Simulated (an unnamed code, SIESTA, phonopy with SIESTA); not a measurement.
# C (Diamond): converging finite-displacement phonons

Which setting is enough for the force constants of C (Diamond)?

Main program and level: unnamed code; DFT LDA, scalar-relativistic, plane waves, PAW (first level).

The experiments to compare with:

“Fermi level pinning by defects can explain the large reported carbon 1s binding energy variations in diamond” (2019, arxiv:1902.02958) quotes from earlier work for C, diamond (bulk crystal): lattice constant a (cubic lattice constant, experimental literature value) 3.5669 Å [literature value used as input for the calculation cells; temperature not stated].

“A Diamond Temperature Sensor Based on the Energy Level Shift of Nitrogen-Vacancy Color Centers” (2019, pmc:6915693) reports for C, diamond cubic, by confocal micro-Raman, 532 nm (homoepitaxial MPCVD diamond grown without added nitrogen gas, 300 K): Raman mode (first-order Raman line of diamond (zone-centre optical phonon)) 1332.6 cm⁻¹ [epitaxial CVD layer on HPHT type Ib diamond substrate; measurement temperature not stated …].

## (1) The structure

Symmetry: Fd-3m, No. 227, cubic system. The conventional cell has a = 3.567 Å, b = 3.567 Å, c = 3.567 Å, α = 90.00°, β = 90.00°, γ = 90.00°. C has 4 C at 1.54 Å nearest.

## (2) A probe with smearing

A cheap run with smearing and empty bands tells whether the crystal has a gap, which sets the smearing width and the k meshes later on.

File input.yaml:

```yaml
crystal:
  lattice:
    - [-1.78337, 0.0, 1.78337]
    - [0.0, 1.78337, 1.78337]
    - [-1.78337, 1.78337, 0.0]
  atoms:
    - { symbol: C, position: [0.5, 0.5, 0.5] }
    - { symbol: C, position: [0.25, 0.25, 0.25] }
kpoints:
  mp_grid: { grid: [8, 8, 8] }
hamiltonian:
  xc: lda
scf:
  occupations: { method: gaussian, width: 0.1 }
output:
  forces: true
  stress: true
  eigenvalues: true
```

Run with:

```
dft run input.yaml --threads 2 --pin off --max-ram 5120MiB --backend cpu --events-out ev --progress --plain --runs-dir out
```

Numbers of over 12 decimals in the logs are rounded to 6 here.

Output:

```text
Engine: dft, aarch64-unknown-linux-gnu
Pseudopotentials: kind: paw
Pseudopotential: C, paw, valence charge 4, recommended cutoff 420 eV (normal), C.paw
Functional definition: SPW92
  exchange = slater_x
  correlation = pw_c
Crystal: 2 atoms, lattice volume = 11.344 Å³
Basis set: ecut = 420 eV, 229 PW (Γ)
Bands: 8, of which v1, the nominal top of the filled ones, is band 4 counted from 1 (3 counted from 0)
Symmetry: 48 space group operations
Space group: Fd-3m (ITA 227), of the structure as read, at distance tolerance 2.2e-5 Å
k-points: 29 of 512
Non-local potential: C, projectors of the file, l = 0: 2, l = 1: 2, l = 2: 1
PAW form: soft (Blöchl's): semilocal exchange-correlation on the pseudo side does not see the compensation charge
PAW frozen core: C, regenerated for the run's functional, and the local potential with it (the file was generated under x = pbe(κ = 0.804, μ = 0.219515), c = pbe(β = 0.066725))
[...]
E_ewald      = -347.961363
  E_core_change = 0.125665  (= ΣΔE_core)
  E_smearing   = -0.000000  (= −TS)
  E_closure    = 0.000000  (closes the sum)
  Σ components = -485.970505   (vs F -485.970505, Δ=0.00e0)
--- Forces (eV/Å), atoms counted from 1 ---
  atom   1  C     -0.00000000    -0.00000000    -0.00000000
  atom   2  C     -0.00000000    -0.00000000    -0.00000000
  max |Σ_I F_I| component: 7.40e-17 eV/Å
--- Stress (GPa, compression-positive) ---
      -13.083436      -0.000000      -0.000000
       -0.000000     -13.083436       0.000000
       -0.000000       0.000000     -13.083436
  P = ⅓ Tr σ = -13.0834 GPa (-130.834 kbar)
--- Band table (eV; the first three rows and the last of 29) ---
  k-point 0: bands = ["-8.2651", "13.0625", "13.0625", "13.0625", "18.6017", "18.6017", "18.6017", "26.5600"]
  k-point 1: bands = ["-7.8334", "10.6695", "12.4102", "12.4102", "19.4551", "19.4551", "19.9006", "26.8574"]
  k-point 2: bands = ["-6.5509", "6.5226", "11.3165", "11.3165", "20.7859", "20.7859", "21.2435", "27.6114"]
  k-point 28: bands = ["1.2759", "1.2759", "4.6974", "4.6974", "23.5069", "23.5069", "25.3746", "25.3746"]
[key lines of the parts left out:]
SCF converged after 6 iterations
Free energy (F): -485.970505 eV
Fermi energy:    15.113865 eV
```

It took 0.62 s on 2 threads of Arm Neoverse N1, shared host; peak memory 0.23 GiB; 0.58 s of CPU time.

Numbers from this step:

```
pressure          : -13.08 GPa
gap on the k-mesh : 4.104 eV
volume per atom   : 5.672 Å³
```

A gap of 4.1 eV opens on this mesh, so the crystal is taken as an insulator; the start stands at -13 GPa.

## (3) Rough relaxation

The start is far from rest, so a first relaxation with loose thresholds takes it most of the way.

input.yaml, as its differences from that of step 2:

```diff
@@ -9,3 +9,3 @@
 kpoints:
-  mp_grid: { grid: [8, 8, 8] }
+  mp_grid: { grid: [10, 10, 10] }
 hamiltonian:
@@ -18 +18,6 @@
   eigenvalues: true
+relax:
+  adjacent_minimum: "off"
+  f_tol: 0.05
+  max_steps: 80
+  cell: { stress_tol: 0.5 }
```

Output:

```text
[...]
Crystal: 2 atoms, lattice volume = 11.344 Å³
Basis set: ecut = 420 eV, 229 PW (Γ)
Bands: 8, of which v1, the nominal top of the filled ones, is band 4 counted from 1 (3 counted from 0)
Symmetry: 48 space group operations
[...]
k-points: 47 of 1000
[...]
SCF iter   1: F=—  HF=-485.971769 eV  |F-HF|=—  |Δ(HF+E_count)|=         —  Δρ=7.12e-3  dr2=1.99e-3  ethr=1.77e-3  ⟨swp⟩=4.6  Hψ=2425  notcnv=0
[...]
SCF iter   6: F=-485.971191 eV  HF=-485.971191 eV  |F-HF|=1.59e-12  |Δ(HF+E_count)|=  4.35e-10  Δρ=5.77e-7  dr2=8.77e-12  ethr=1.24e-11  ⟨swp⟩=1.1  Hψ=1138  notcnv=0
SCF 1 converged in 6 iterations: F = -485.971191 eV  dr2 = 8.77e-12
[...]
SCF converged after 7 iterations
Free energy (F): -485.985268 eV
[...]
Internal energy: -485.985268 eV  (E = F + TS)
E sigma→0 (E₀):  -485.985268 eV
Fermi energy:    15.699569 eV
[...]
--- Stress (GPa, compression-positive) ---
       -0.132479       0.000000      -0.000000
        0.000000      -0.132479      -0.000000
       -0.000000       0.000000      -0.132479
  P = ⅓ Tr σ = -0.1325 GPa (-1.325 kbar)
--- Band table (eV; the first three rows and the last of 47) ---
[...]
--- Relaxed structure (3 steps of the walk, 3 accepted, 1 SCFs on fresh bases) ---
  F+E_penalty+E_count = -485.98526827 eV   max|allowed force component| = 6.476e-17 eV/Å   (the final SCF, on the basis selected at the relaxed cell)
  cell:  # Å, volume = 11.0164 Å³
    - [-1.766050, 0, 1.766050]
    - [0, 1.766050, 1.766050]
    - [-1.766050, 1.766050, 0]
  atoms:
    - { symbol: C, position: [0.5, 0.5, 0.5] }
    - { symbol: C, position: [0.25, 0.25, 0.25] }
```

Run time: 3.1 s. Hardware: 2 threads; peak memory 0.24 GiB.

The steps of the relaxation:

| step | energy less that of the first step (eV) | largest force component (eV/Å) | pressure (GPa) | volume (Å³) |
| --- | --- | --- | --- | --- |
| 1 | 0.0000 | 0.0000 | -13.11 | 11.34 |
| 2 | -0.0133 | 0.0000 | -5.08 | 11.14 |
| 3 | -0.0162 | 0.0000 | 0.19 | 11.02 |
| 4* | -0.0141 | 0.0000 | -0.13 | 11.02 |

Relaxation steps marked * repeat the geometry before them on a plane-wave basis chosen anew for their cell, so energy and pressure can jump there.

The run keeps the 48 symmetry operations that it works with, so distortions that break them were not tested.

| conventional cell, symmetrised | before | after | change |
| --- | --- | --- | --- |
| a (Å) | 3.567 | 3.532 | -1.0 % |
| b (Å) | 3.567 | 3.532 | -1.0 % |
| c (Å) | 3.567 | 3.532 | -1.0 % |
| volume (Å³/atom) | 5.67 | 5.51 | -2.9 % |

Final coordinates:

```
C
1.0
    -1.76605    0.00000    1.76605
     0.00000    1.76605    1.76605
    -1.76605    1.76605    0.00000
C
2
Direct
  0.50000 0.50000 0.50000
  0.25000 0.25000 0.25000
```

Numbers from this step:

```
pressure          : -0.1325 GPa
gap on the k-mesh : 4.206 eV
volume per atom   : 5.508 Å³
```

## (4) Relaxing the cell and atoms

Harmonic phonons need atoms free of forces, and the cell at zero pressure is wanted, so the reference level first brings cell and atoms to rest.

File input.yaml:

```yaml
crystal:
  lattice:
    - [-1.7660495829, 0.0, 1.7660495829]
    - [0.0, 1.7660495829, 1.7660495829]
    - [-1.7660495829, 1.7660495829, 0.0]
  atoms:
    - { symbol: C, position: [0.5, 0.5, 0.5] }
    - { symbol: C, position: [0.25, 0.25, 0.25] }
kpoints:
  mp_grid: { grid: [10, 10, 10] }
hamiltonian:
  xc: lda
scf:
  occupations: { method: gaussian, width: 0.02 }
output:
  forces: true
  stress: true
  eigenvalues: true
  write_density: true
  write_potential: true
  elf: true
  volumetric_format: npy
relax:
  adjacent_minimum: "off"
  f_tol: 0.005
  max_steps: 80
  cell: { stress_tol: 0.05 }
```

Output:

```text
[...]
Crystal: 2 atoms, lattice volume = 11.016 Å³
Basis set: ecut = 420 eV, 181 PW (Γ)
Bands: 8, of which v1, the nominal top of the filled ones, is band 4 counted from 1 (3 counted from 0)
Symmetry: 48 space group operations
[...]
k-points: 47 of 1000
[...]
SCF iter   1: F=—  HF=-485.985927 eV  |F-HF|=—  |Δ(HF+E_count)|=         —  Δρ=7.50e-3  dr2=2.30e-3  ethr=1.77e-3  ⟨swp⟩=5.1  Hψ=2460  notcnv=0
[...]
SCF iter   6: F=-485.985268 eV  HF=-485.985268 eV  |F-HF|=5.57e-12  |Δ(HF+E_count)|=   2.80e-9  Δρ=7.18e-7  dr2=1.60e-11  ethr=8.28e-11  ⟨swp⟩=4.0  Hψ=1693  notcnv=0
SCF 1 converged in 6 iterations: F = -485.985268 eV  dr2 = 1.60e-11
[...]
relax step   1: F+E_penalty+E_count = -485.98526827 eV  Δ(F+E_penalty+E_count) = +0.000e0 eV  max|allowed force component| = 1.041e-17 eV/Å  Δτ_max = 0.0000 Å  P = -0.133 GPa  Ω = 11.016 Å³  (6 SCF iters, accepted)
[...]
relax step   2: F+E_penalty+E_count = -485.98528474 eV  Δ(F+E_penalty+E_count) = -1.646e-5 eV  max|allowed force component| = 8.095e-17 eV/Å  Δτ_max = 0.0000 Å  P = -0.051 GPa  Ω = 11.014 Å³  energy of the carried Pulay correction = +1.539e-5 eV  (6 SCF iters, accepted)
[...]
relax step   4: F+E_penalty+E_count = -485.98509095 eV  Δ(F+E_penalty+E_count) = +2.036e-4 eV  max|allowed force component| = 1.295e-16 eV/Å  Δτ_max = 0.0000 Å  P = -0.011 GPa  Ω = 11.013 Å³  stress off target by 1.10e-2 GPa  SCF on the basis re-selected at this cell (its energy is not comparable with the rows above)  (7 SCF iters)
[...]
SCF converged after 7 iterations
Free energy (F): -485.985091 eV
[...]
Internal energy: -485.985091 eV  (E = F + TS)
E sigma→0 (E₀):  -485.985091 eV
Fermi energy:    15.705727 eV
[...]
--- Stress (GPa, compression-positive) ---
       -0.011039      -0.000000       0.000000
       -0.000000      -0.011039      -0.000000
        0.000000      -0.000000      -0.011039
  P = ⅓ Tr σ = -0.0110 GPa (-0.110 kbar)
--- Band table (eV; the first three rows and the last of 47) ---
[...]
--- Relaxed structure (3 steps of the walk, 3 accepted, 1 SCFs on fresh bases) ---
[...]
cell:  # Å, volume = 11.0133 Å³
    - [-1.765887, 0, 1.765887]
    - [0, 1.765887, 1.765887]
    - [-1.765887, 1.765887, 0]
  atoms:
    - { symbol: C, position: [0.5, 0.5, 0.5] }
    - { symbol: C, position: [0.25, 0.25, 0.25] }
```

The job ended after 3.3 s (2 threads; peak memory 0.25 GiB).

Little changed from the start: no atom moved by 0.005 Å and no cell edge by 0.1 %.

Worked out from the results:

```
pressure          : -0.01104 GPa
gap on the k-mesh : 4.207 eV
volume per atom   : 5.507 Å³
```

## (5) Tight relaxation

Linear response wants forces and stress near zero, so the relaxation is tightened. Mesh or smearing change with it, which can move the cell a little.

File input.yaml:

```yaml
crystal:
  lattice:
    - [-1.7658870382, 0.0, 1.7658870382]
    - [0.0, 1.7658870382, 1.7658870382]
    - [-1.7658870382, 1.7658870382, 0.0]
  atoms:
    - { symbol: C, position: [0.5, 0.5, 0.5] }
    - { symbol: C, position: [0.25, 0.25, 0.25] }
kpoints:
  mp_grid: { grid: [12, 12, 12] }
hamiltonian:
  xc: lda
scf:
  occupations: { method: fixed }
output:
  forces: true
  stress: true
  eigenvalues: true
relax:
  adjacent_minimum: "off"
  f_tol: 0.001
  max_steps: 60
  cell: { stress_tol: 0.01 }
```

Output:

```text
[...]
Crystal: 2 atoms, lattice volume = 11.013 Å³
Basis set: ecut = 420 eV, 181 PW (Γ)
Bands: 8, of which v1, the nominal top of the filled ones, is band 4 counted from 1 (3 counted from 0)
Symmetry: 48 space group operations
[...]
k-points: 72 of 1728
[...]
SCF iter   1: F=—  HF=-485.985919 eV  |F-HF|=—  |Δ(HF+E_count)|=         —  Δρ=7.48e-3  dr2=2.29e-3  ethr=1.77e-3  ⟨swp⟩=3.9  Hψ=3397  notcnv=0  defer=118
[...]
SCF iter   6: F=-485.985218 eV  HF=-485.985218 eV  |F-HF|=2.59e-11  |Δ(HF+E_count)|=   1.56e-9  Δρ=6.89e-7  dr2=4.39e-11  ethr=4.85e-11  ⟨swp⟩=2.2  Hψ=2611  notcnv=0
SCF 1 converged in 6 iterations: F = -485.985218 eV  dr2 = 4.39e-11
[...]
relax step   1: F+E_penalty+E_count = -485.98521781 eV  Δ(F+E_penalty+E_count) = +0.000e0 eV  max|allowed force component| = 2.776e-17 eV/Å  Δτ_max = 0.0000 Å  P = -0.021 GPa  Ω = 11.013 Å³  (6 SCF iters, dr2 threshold 1.00e-7 eV, accepted)
[...]
relax step   2: F+E_penalty+E_count = -485.98522026 eV  Δ(F+E_penalty+E_count) = -2.453e-6 eV  max|allowed force component| = 8.442e-17 eV/Å  Δτ_max = 0.0000 Å  P = -0.008 GPa  Ω = 11.013 Å³  energy of the carried Pulay correction = +2.427e-6 eV  (2 SCF iters, dr2 threshold 1.10e-9 eV, accepted)
[...]
relax step   3: F+E_penalty+E_count = -485.98522026 eV  Δ(F+E_penalty+E_count) = -1.071e-10 eV  max|allowed force component| = 1.110e-16 eV/Å  Δτ_max = 0.0000 Å  P = -0.008 GPa  Ω = 11.013 Å³  stress off target by 8.16e-3 GPa  SCF on the basis re-selected at this cell (its energy is not comparable with the rows above)  (3 SCF iters)
basis re-selected at this cell: Δ(F+E_penalty+E_count) = -1.071e-10 eV, ΔP = +0.000 GPa vs the last step (what re-selecting the basis moved, of the pressure what is left beyond the Pulay correction that the steps carried, after the strain that the cell walked since its last selection, with what the two solves' SCF thresholds leave and, on support functions, any second-order correction that the steps lacked; it is no  [...]
SCF converged after 3 iterations
Free energy (F): -485.985220 eV
[...]
Internal energy: -485.985220 eV  (E = F + TS)
E sigma→0 (E₀):  -485.985220 eV
Fermi energy:    13.602861 eV
[...]
--- Stress (GPa, compression-positive) ---
       -0.008159      -0.000000       0.000000
        0.000000      -0.008159       0.000000
        0.000000       0.000000      -0.008159
  P = ⅓ Tr σ = -0.0082 GPa (-0.082 kbar)
--- Band table (eV; the first three rows and the last of 72) ---
[...]
--- Relaxed structure (2 steps of the walk, 2 accepted, 1 SCFs on fresh bases) ---
[...]
cell:  # Å, volume = 11.0130 Å³
    - [-1.765871, 0, 1.765871]
    - [0, 1.765871, 1.765871]
    - [-1.765871, 1.765871, 0]
  atoms:
    - { symbol: C, position: [0.5, 0.5, 0.5] }
    - { symbol: C, position: [0.25, 0.25, 0.25] }
```

Elapsed: 3 s, on 2 threads; peak memory 0.25 GiB.

Little changed from the start: no atom moved by 0.005 Å and no cell edge by 0.1 %.

Worked out from the results:

| Item | Value |
| --- | --- |
| pressure | -0.008159 GPa |
| gap on the k-mesh | 4.197 eV |

The pressure is down to 0.008 GPa, small enough for phonons.

## (6) Linear response in the unnamed code

Linear response needs no supercell and no finite shift, so it serves as the reference. The response to a field is asked too, for the Born charges and infrared strengths.

input.yaml, the sections that differ from step 5:

```yaml
crystal:
  lattice:
    - [-1.7658712172, 0.0, 1.7658712172]
    - [0.0, 1.7658712172, 1.7658712172]
    - [-1.7658712172, 1.7658712172, 0.0]
  atoms:
    - { symbol: C, position: [0.5, 0.5, 0.5] }
    - { symbol: C, position: [0.25, 0.25, 0.25] }
output:
  eigenvalues: true
phonons:
  method: dfpt
  dielectric: true
  rigid_motions: translations
# kpoints, hamiltonian, scf: as in step 5
# relax: removed
```

Output:

```text
[...]
Crystal: 2 atoms, lattice volume = 11.013 Å³
Basis set: ecut = 420 eV, 181 PW (Γ), exchange–correlation on 40×40×40 points (8 copies of the dense FFT grid, shifted against one another)
Bands: 8, of which v1, the nominal top of the filled ones, is band 4 counted from 1 (3 counted from 0)
Symmetry: 48 space group operations
k-points: 280 of 1728 (irreducible under 4 space group operations, time reversal used)
[...]
SCF iter   1: F=—  HF=-485.985951 eV  |F-HF|=—  |Δ(HF+E_count)|=         —  Δρ=7.48e-3  dr2=2.29e-3  ethr=1.77e-3  ⟨swp⟩=3.9  Hψ=13253  notcnv=0  defer=470
[...]
SCF iter   6: F=-485.985221 eV  HF=-485.985221 eV  |F-HF|=1.73e-11  |Δ(HF+E_count)|=   1.61e-9  Δρ=5.79e-7  dr2=2.89e-11  ethr=1.25e-12  ⟨swp⟩=5.2  Hψ=13247  notcnv=0
SCF 1 converged in 6 iterations: F = -485.985221 eV  dr2 = 2.89e-11
[...]
NSCF: frozen V_eff on 2 k-points
DFPT response loops at Γ: preconditioner auto → none (the input reference at scf.mixing.eps_inf says where Resta's filter doesn't serve); β = 0.50; Broyden in place of MSR1
── the response to a field inside a basis, on 12×12×12 k-points: an SCF that follows is theirs, and a resumed run solves both again ──
Bands: 5, of which v1, the nominal top of the filled ones, is band 4 counted from 1 (3 counted from 0)
k-points: 182 of 1728 (irreducible under 12 space group operations)
[...]
Eigensolver: Dense (182 Hₖ)
SCF iter   1: F=—  HF=-485.991453 eV  |F-HF|=—  |Δ(HF+E_count)|=         —  Δρ=9.91e-4  dr2=1.55e-5  ethr=1.00e-1
[...]
SCF iter   3: F=-485.991458 eV  HF=-485.991458 eV  |F-HF|=6.99e-9  |Δ(HF+E_count)|=   1.52e-6  Δρ=2.58e-5  dr2=9.66e-9  ethr=4.21e-8
SCF 1 converged in 3 iterations: F = -485.991458 eV  dr2 = 9.66e-9
[...]
SCF converged after 6 iterations
Free energy (F): -485.985221 eV
[...]
Internal energy: -485.985221 eV  (E = F + TS)
E sigma→0 (E₀):  -485.985221 eV
Fermi energy:    13.602855 eV
[...]
--- Band table (eV; the first three rows and the last of 280) ---
[...]
--- Phonons (Γ-DFPT): 1 representative perturbation + reference, on 280 of 1728 k-points (Σ response iterations 3) ---
  k mesh reduced under 4 symmetry operations, with k and −k counted as one. Each operation leaves every solved perturbation unchanged. A smaller set is not considered because the run solves the response to a homogeneous field
  ASR residual: 1.593e-4 → 0.000e0 eV/Å²; symmetrization residual: 4.263e-14 eV/Å²
  ASR residual per site (eV/Å²): 1.59e-4 1.59e-4
  Γ frequencies (cm⁻¹): 0.00 0.00 0.00 1323.41 1323.41 1323.41
  ε∞ (high-frequency dielectric tensor):
        5.765427    -0.000000     0.000000
       -0.000000     5.765427    -0.000000
        0.000000    -0.000000     5.765427
  ε⁰ (static dielectric tensor: ions relaxed, cell fixed):
        5.765427    -0.000000     0.000000
       -0.000000     5.765427    -0.000000
        0.000000    -0.000000     5.765427
  ε⁰ − ε∞ (ionic part):
        0.000000    -0.000000    -0.000000
       -0.000000     0.000000     0.000000
       -0.000000     0.000000     0.000000
  softest optical mode at Γ: 1323.41 cm⁻¹; the repairs (sum rule, projections) moved no ω² at Γ by more than (1.90 cm⁻¹)²
  Born effective charges Z* (e; rows j = field, columns β = displacement):
    site 0:
         0.00000    0.00000   -0.00000
         0.00000    0.00000    0.00000
        -0.00000    0.00000    0.00000
    site 1:
         0.00000   -0.00000    0.00000
        -0.00000    0.00000   -0.00000
         0.00000   -0.00000   -0.00000
  Z* charge neutrality: 4.819e-4 e pre-enforcement
  solved inside a basis spanned on kpoints, on 12×12×12 k-points, its susceptibility summed on 18×18×18: ε∞ is read to err by 1.5e-2, Z* by 4.4e-3 e (field_mesh: kpoints solves on kpoints)
  optical modes at Γ without the LO–TO term, one row a degenerate level:
      ω (cm⁻¹)  modes    IR ((D/Å)²/amu)
       1323.41      3             0.0000
  optical modes at Γ + LO–TO along q̂ = [1.0000, 0.0000, 0.0000]:
      ω (cm⁻¹)  modes    IR ((D/Å)²/amu)
       1323.41      3             0.0000
  optical modes at Γ + LO–TO along q̂ = [0.0000, 1.0000, 0.0000]:
      ω (cm⁻¹)  modes    IR ((D/Å)²/amu)
       1323.41      3             0.0000
  optical modes at Γ + LO–TO along q̂ = [0.0000, 0.0000, 1.0000]:
      ω (cm⁻¹)  modes    IR ((D/Å)²/amu)
       1323.41      3             0.0000
```

The job ended after 30 s (2 threads; peak memory 0.43 GiB).

Numbers from this step:

* sum-rule residual before enforcement: 1.59e-4 eV/Å²
* miss of the charge sum rule: 4.82e-4 e
* estimated error of the dielectric tensor: 0.01524
* estimated error of the Born charges: 0.004361 e
* highest optical zone-centre mode (no LO-TO term): 1323 cm⁻¹
* lowest optical zone-centre mode: 1323 cm⁻¹
* mean high-frequency dielectric constant: 5.765
* largest Born charge in size (third of the trace): 0 e
* mean static dielectric constant: 5.765

No LO-TO term; unit eigenvectors of the mass-weighted matrix. Modes at Γ:

| mode | frequency (cm⁻¹) | symmetry |
| --- | --- | --- |
| 1 | 0.0 | T1u |
| 2 | 0.0 | T1u |
| 3 | 0.0 | T1u |
| 4 | 1323.4 | T2g |
| 5 | 1323.4 | T2g |
| 6 | 1323.4 | T2g |

Displacements in mode 4 (1323.4 cm⁻¹), the largest set to 1:
```
C1   0.00  0.00  1.00
C2   0.00  0.00 -1.00
```

The lowest optical mode at Γ lies at 1323 cm⁻¹.

(Continued in part 2 of 3.)

[Host names and launcher messages were left out of these logs when they were recorded.]

[Logs are printed without paths, hosts, clocks, repeated set-up lines and the standing remarks that a program may print on its own settings, such as how far it seeks lower states.]

[Hosts, paths, dates, database ids (printed as entryN), source tags and the programs' standing remarks are cut or masked in the printed files.]
